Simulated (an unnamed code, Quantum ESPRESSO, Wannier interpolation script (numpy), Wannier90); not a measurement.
# Spin Hall response of Cs, part 2 of 2

Aim: the intrinsic spin Hall conductivity of Cs and its change with filling.

Quantum ESPRESSO and Wannier90; PBE, plane waves, spinors with spin–orbit coupling; Wannier interpolation.

So far. Step 2 (SCF on spinors): The run, held to time reversal, converged; its Fermi energy lies at 2.02 eV on this program's zero.

### Step 7. Check of the interpolation

Level of this step: PBE plane-wave DFT on spinors with spin-orbit coupling, PseudoDojo norm-conserving fully relativistic potentials; Wannier interpolation (Wannier90).

Before any sum the model is held against the path.

w.win

```
(the same file with)
geninterp = true
```

On the command line:

```
$ OMP_NUM_THREADS=1 postw90.x w > geninterp.out
```

Log:

```text
[excerpt: banners, tables of k-points and intermediate centres left out]
                                    SYSTEM
                                    ------
                              Lattice Vectors (Ang)
                    a_1     0.000000   3.948336   3.948336
                    a_2     3.948336   0.000000   3.948336
                    a_3     3.948336   3.948336   0.000000
                   Unit Cell Volume:     123.10402  (Ang^3)
                        Reciprocal-Space Vectors (Ang^-1)
                    b_1    -0.795675   0.795675   0.795675
                    b_2     0.795675  -0.795675   0.795675
                    b_3     0.795675   0.795675  -0.795675
 *----------------------------------------------------------------------------*
 |   Site       Fractional Coordinate          Cartesian Coordinate (Ang)     |
 +----------------------------------------------------------------------------+
 | cs   1   0.00000   0.00000   0.00000   |    0.00000   0.00000   0.00000    |
 *----------------------------------------------------------------------------*
 *-------------------------------- POSTW90 -----------------------------------*
 |  Number of Wannier Functions               :                 8             |
 |  Number of electrons per state             :                 1             |
 |  Scissor shift applied to conduction bands :             0.000             |
 |  Number of valence bands                   :       not defined             |
 |  Fermi energy (eV)                         :             0.000             |
 |  Output verbosity (1=low, 5=high)          :                 1             |
 |  Timing Level (1=low, 5=high)              :                 1             |
 |  Optimisation (0=memory, 3=speed)          :                 3             |
[... cut ...]
 |  Global interpolation k-points defined     :                 F             |
 *----------------------------------------------------------------------------*
 *----------------------------------------------------------------------------*
 *------------------------Generic Band Interpolation--------------------------*
 |  Compute Properties at given k-points      :                 T             |
 |  Calculate band gradients                  :                 F             |
 |  Write data into a single file             :                 T             |
 *----------------------------------------------------------------------------*
 *---------------------------------- K-MESH ----------------------------------*
 +----------------------------------------------------------------------------+
 |                    Distance to Nearest-Neighbour Shells                    |
 |                    ------------------------------------                    |
 |          Shell             Distance (Ang^-1)          Multiplicity         |
 |          -----             -----------------          ------------         |
 +----------------------------------------------------------------------------+
 | The b-vectors are chosen automatically                                     |
 | The following shells are used:                       1                     |
 +----------------------------------------------------------------------------+
 |                        Shell   # Nearest-Neighbours                        |
 |                        -----   --------------------                        |
 |                          1               8                                 |
 +----------------------------------------------------------------------------+
 | Completeness relation is fully satisfied [Eq. (B1), PRB 56, 12847 (1997)]  |
 +----------------------------------------------------------------------------+
 |                  b_k Vectors (Ang^-1) and Weights (Ang^2)                  |
 |                  ----------------------------------------                  |
 |            No.         b_k(x)      b_k(y)      b_k(z)        w_b           |
 |            ---        --------------------------------     --------        |
 +----------------------------------------------------------------------------+
 |                           b_k Directions (Ang^-1)                          |
 |                           -----------------------                          |
 |            No.           x           y           z                         |
 |            ---        --------------------------------                     |
 +----------------------------------------------------------------------------+
 Reading restart information from file w.chk :
 written on   at 20:43:30 ... done
 *---------------------------------------------------------------------------*
 |                      Generic Band Interpolation routines                  |
 *---------------------------------------------------------------------------*
 |                                All done.                                  |
 *---------------------------------------------------------------------------*
 All done: postw90 exiting
```

Wannier model against the run's bands. The electronic bands at the labelled points (eV, zero at the Fermi level; # counts the bands kept):

| point | #1 | #2 | #3 | #4 | #5 |
| --- | --- | --- | --- | --- | --- |
| Γ | -1.67 | -1.67 | 3.36 | 3.36 | 3.38 |
| halfway | -1.05 | -1.04 | 1.62 | 1.80 | 2.17 |
| X | 0.48 | 0.49 | 0.72 | 0.95 | 0.99 |
| halfway | 0.56 | 0.60 | 0.69 | 0.94 | 1.03 |
| U | 0.60 | 0.76 | 0.85 | 0.93 | 1.08 |
| halfway | 0.65 | 0.79 | 0.84 | 0.89 | 1.41 |
| K | 0.69 | 0.77 | 0.85 | 0.92 | 1.13 |
| halfway | -0.86 | -0.85 | 1.46 | 1.64 | 2.20 |
| Γ | -1.67 | -1.67 | 3.36 | 3.36 | 3.38 |
| halfway | -1.21 | -1.20 | 1.91 | 2.03 | 2.91 |
| L | -0.03 | 0.14 | 0.17 | 0.20 | 1.94 |

The same for DFT:

| point | #1 | #2 | #3 | #4 | #5 |
| --- | --- | --- | --- | --- | --- |
| Γ | -1.67 | -1.67 | 2.34 | 2.34 | 2.34 |
| X | 0.26 | 0.26 | 1.02 | 1.02 | 1.26 |
| U | 0.61 | 0.61 | 0.85 | 0.85 | 1.20 |
| K | 0.61 | 0.61 | 0.85 | 0.85 | 1.20 |
| Γ | -1.67 | -1.67 | 2.34 | 2.34 | 2.34 |
| L | -0.07 | -0.07 | 0.65 | 0.65 | 2.20 |

The first set of electronic bands as a text plot (rows in eV, shown from -1.7 to 2.3 only):

```
    2.3 |    **                 **          ** **        *    **
    2.1 |      **                             *           *    **
    1.9 |     *  *                         *  *           *     *
    1.8 |      **                          *
    1.6 |      ** **           ****      ** **             **
    1.4 |        *       ***  * ** *    *** **             **
    1.3 |         *******   ****  ****  *  *
    1.1 |         *****  *****      ****   *                 *
    0.9 |           ******************** **
    0.8 |            *****************  ***
    0.6 |               ******  ***   **                      *
    0.4 |            ****                                      *
    0.3 |                               *                      **
    0.1 |           *                                           *
   -0.1 |                                **                    **
   -0.2 |         **                                          *
   -0.4 |                                  *
   -0.6 |                                                    *
   -0.7 |        *
   -0.9 |                                   **             **
   -1.1 |      **
   -1.2 |     *                               *           *
   -1.4 |     *                                **        *
   -1.6 |*****                                   ********
         Γ             X    U        K              Γ           L
```

Numbers from this step:

```yaml
miss_along_the_path_near_the_fermi_energy_r_m_s: 0.1301 eV
miss_along_the_path_near_the_fermi_energy_largest: 0.4618 eV
```

### Step 8. Sums over the zone

The spin Berry curvature peaks sharply where spin–orbit coupling splits states near the Fermi energy, so the sum is repeated on finer meshes, and a temperature smooths the occupation step.

A script takes Wannier90's subspace and gauge as they are, with no iterations of its own, and reads the exact spin matrices. Pairs of states closer than 0.02 eV are damped in the spin and orbital sums (the key broadening serves the optics alone). Meshes are rounded to multiples of the Wannier mesh, and the results are averaged over the point group, which imposes its zeros and equalities. The key l_leaves_out drops the listed p shells from the orbital operator. 

berry.in

```
seed = w
model = wannier90
reduce_mesh = true
fermi_energy = 2.02422
temperature = 100
threads = 2
electrons = 1
meshes = 21 21 21  45 45 45  69 69 69
outer_window = 0.16 7.43
frozen_window = 0.16 4.29
l_leaves_out = 2  # p shells of the metals
broadening = 0.1
```

On the command line:

```
$ python berry.py berry.in
```

Log:

```text
Wannier interpolation of Berry-phase quantities

 bands 18, functions 8, k-points 27 (3 3 3), neighbours 8
 states in the outer window: 14 to 16; frozen: 2 to 6
 subspace: Omega_I = 34.5939 A^2 [...]; least singular value of the projections 3.54e-11; [...]; share on the trial orbitals 0.4776
 total spread 198.7684 A^2
   n      centre (A)                     spread (A^2)
   1    0.0000    0.0000    0.0000     8.8384
   2    0.0000    0.0000    0.0000     8.8383
   3    0.2088   -0.2091    1.0947    30.6273
   4    0.2342    0.2482   -0.2495    31.5901
   5   -0.8801    0.0016   -0.0011    28.4113
   6   -0.8814    0.0023   -0.0275    28.6511
[...]
sums are averaged over 96 operations of the point group (48 with time reversal)
 Fermi level of the model for 1 electrons at 100 K: 2.0032 eV (-21 meV from the typed one)
 model ready after 0 s

 anomalous Hall conductivity at the Fermi level (S/cm)
   mesh            T = 0: yz          zx          xy    |  T: yz          zx          xy       seconds   points summed
   21   21   21          0.0         0.0         0.0  |         0.0         0.0         0.0       0.8      9261
   45   45   45          0.0         0.0         0.0  |         0.0         0.0         0.0       0.4      3240
   69   69   69          0.0         0.0         0.0  |         0.0         0.0         0.0       0.9      9828
 mesh 21 21 21: spin Hall z:xy x:yz y:zx      45.9      45.9      45.9; orbital       0.0       0.0       0.0; Nernst   0.000   0.000   0.000
 mesh 45 45 45: spin Hall z:xy x:yz y:zx      63.0      63.0      63.0; orbital       0.0       0.0       0.0; Nernst   0.000   0.000   0.000
 mesh 69 69 69: spin Hall z:xy x:yz y:zx      57.3      57.3      57.3; orbital       0.0       0.0       0.0; Nernst   0.000   0.000   0.000
 largest part removed by the averaging on the shifted mesh 21 21 21 (noise of model and mesh): ahc 27, shc 89, ohc 0

 at the Fermi level, T = 100 K: states below 1.000, density of states 1.327 /eV a cell
[...]
plasma energies xx yy zz (eV):    2.994    2.994    2.994
[...]
spin Hall conductivity ((hbar/e) S/cm); rows current, columns field
   x         0.0        0.0        0.0
             0.0        0.0       57.3
             0.0      -57.3        0.0
   y         0.0        0.0      -57.3
             0.0        0.0        0.0
            57.3        0.0        0.0
   z         0.0       57.3        0.0
           -57.3        0.0        0.0
             0.0        0.0        0.0
 orbital (atom-centred) Hall conductivity ((hbar/e) S/cm); rows current, columns field
   x         0.0        0.0        0.0
             0.0        0.0        0.0
             0.0        0.0        0.0
   y         0.0        0.0        0.0
             0.0        0.0        0.0
             0.0        0.0        0.0
   z         0.0        0.0        0.0
             0.0        0.0        0.0
             0.0        0.0        0.0
[...]
done after 2 s
```

Run time: 2.6 s. Hardware: 2 threads; peak memory 0.09 GiB; 4.3 s of CPU time.

The model misses the run's bands near the Fermi energy by more than 50 meV r.m.s. or 400 meV, so its sums are not taken as properties.

Numbers from this step:

```
least singular value of the projections            : 3.54e-11
miss along the path near the Fermi energy, r.m.s.  : 0.1301 eV
miss along the path near the Fermi energy, largest : 0.4618 eV
```

### Step 9. Spin Hall conductivity by postw90

postw90 gives one component by its own formula, as a check of size and sign.

w.win

```
(the same file with)
berry = true
berry_task = shc
shc_method = qiao
berry_kmesh = 33 33 33
shc_alpha = 1
shc_beta = 2
shc_gamma = 3
kubo_adpt_smr = false
kubo_smr_fixed_en_width = 0.02
fermi_energy_min = 1.0242
fermi_energy_max = 3.0242
fermi_energy_step = 0.1
```

On the command line:

```
$ OMP_NUM_THREADS=1 mpirun -n 2 postw90.x w > shc.out
```

Log:

```text
[excerpt: banners, tables of k-points and intermediate centres left out]
                                    SYSTEM
                                    ------
                              Lattice Vectors (Ang)
                    a_1     0.000000   3.948336   3.948336
                    a_2     3.948336   0.000000   3.948336
                    a_3     3.948336   3.948336   0.000000
                   Unit Cell Volume:     123.10402  (Ang^3)
                        Reciprocal-Space Vectors (Ang^-1)
                    b_1    -0.795675   0.795675   0.795675
                    b_2     0.795675  -0.795675   0.795675
                    b_3     0.795675   0.795675  -0.795675
 *----------------------------------------------------------------------------*
 |   Site       Fractional Coordinate          Cartesian Coordinate (Ang)     |
 +----------------------------------------------------------------------------+
 | cs   1   0.00000   0.00000   0.00000   |    0.00000   0.00000   0.00000    |
 *----------------------------------------------------------------------------*
 *-------------------------------- POSTW90 -----------------------------------*
 |  Number of Wannier Functions               :                 8             |
 |  Number of electrons per state             :                 1             |
 |  Scissor shift applied to conduction bands :             0.000             |
 |  Number of valence bands                   :       not defined             |
 |  Fermi energy     :      21 steps from    1.024 to    3.024 eV             |
 |  Output verbosity (1=low, 5=high)          :                 1             |
 |  Timing Level (1=low, 5=high)              :                 1             |
 |  Optimisation (0=memory, 3=speed)          :                 3             |
[... cut ...]
 +----------------------------------------------------------------------------+
 | Completeness relation is fully satisfied [Eq. (B1), PRB 56, 12847 (1997)]  |
 +----------------------------------------------------------------------------+
 |                  b_k Vectors (Ang^-1) and Weights (Ang^2)                  |
 |                  ----------------------------------------                  |
 |            No.         b_k(x)      b_k(y)      b_k(z)        w_b           |
 |            ---        --------------------------------     --------        |
 +----------------------------------------------------------------------------+
 |                           b_k Directions (Ang^-1)                          |
 |                           -----------------------                          |
 |            No.           x           y           z                         |
 |            ---        --------------------------------                     |
 +----------------------------------------------------------------------------+
 Reading restart information from file w.chk :
 written on   at 20:43:30 ... done
 Reading overlaps from w.mmn in get_AA_R
 Reading spin matrices from w.spn in get_SS_R : Created
 Reading spin matrices from w.spn in get_SHC_R : Created
 Reading overlaps from w.mmn in get_SHC_R
 Properties calculated in module  b e r r y
   * Spin Hall Conductivity
     Qiao's SHC (Phys.Rev.B 98.214402)
     Fermi energy scan
 Calculation started
 Interpolation grid: 33 33 33
 Using fixed smearing
       fixed smearing width    0.020 eV
 Output data files related to Spin Hall conductivity:
   * w-shc-fermiscan.dat
 All done: postw90 exiting
```

T = 0 K, mesh [33, 33, 33]. Table of spin Hall conductivity, z:xy by shift of the Fermi energy, zero at the Fermi energy typed for the model:

| shift of the Fermi energy (eV) | spin Hall conductivity, z:xy ((hbar/e) S/cm) |
| --- | --- |
| -1.000 | 4.1 |
| -0.900 | 3.8 |
| -0.800 | 7.1 |
| -0.700 | 8.5 |
| -0.600 | 11.6 |
| -0.500 | 16.3 |
| -0.400 | 27.9 |
| -0.300 | 7.5 |
| -0.200 | 5.1 |
| -0.100 | 42.8 |
| 0.000 | 158 |
| 0.100 | 76.8 |
| 0.200 | 66.7 |
| 0.300 | 37.9 |
| 0.400 | 9.1 |
| 0.500 | -36.3 |
| 0.600 | -134 |
| 0.700 | -302 |
| 0.800 | -299 |
| 0.900 | -231 |
| 1.000 | -285 |

The scan is centred on the Fermi energy typed for the model. At zero temperature and on this coarse mesh it is a rough check.

### Step 10. What came out

- Hall conductivities: none obtained

No Hall value is taken from this chain: the model missed its limits, as told above.

[Logs and program files are shortened in this print: banners, set-up blocks, solver, clock and traceback lines can be left out without a mark of their own.]

[Logs are printed without paths, hosts, clocks, repeated set-up lines and the standing remarks that a program may print on its own settings, such as how far it seeks lower states.]

[Hosts, paths, dates, database ids (printed as entryN), source tags and the programs' standing remarks are cut or masked in the printed files.]

[Where a cell is said to come from a database of computed structures, the database is the Materials Project.]

[Lattice constants of own cells that a recipe calls measured were typed without a cited source.]

[This study's Quantum ESPRESSO runs used version 7.5.]
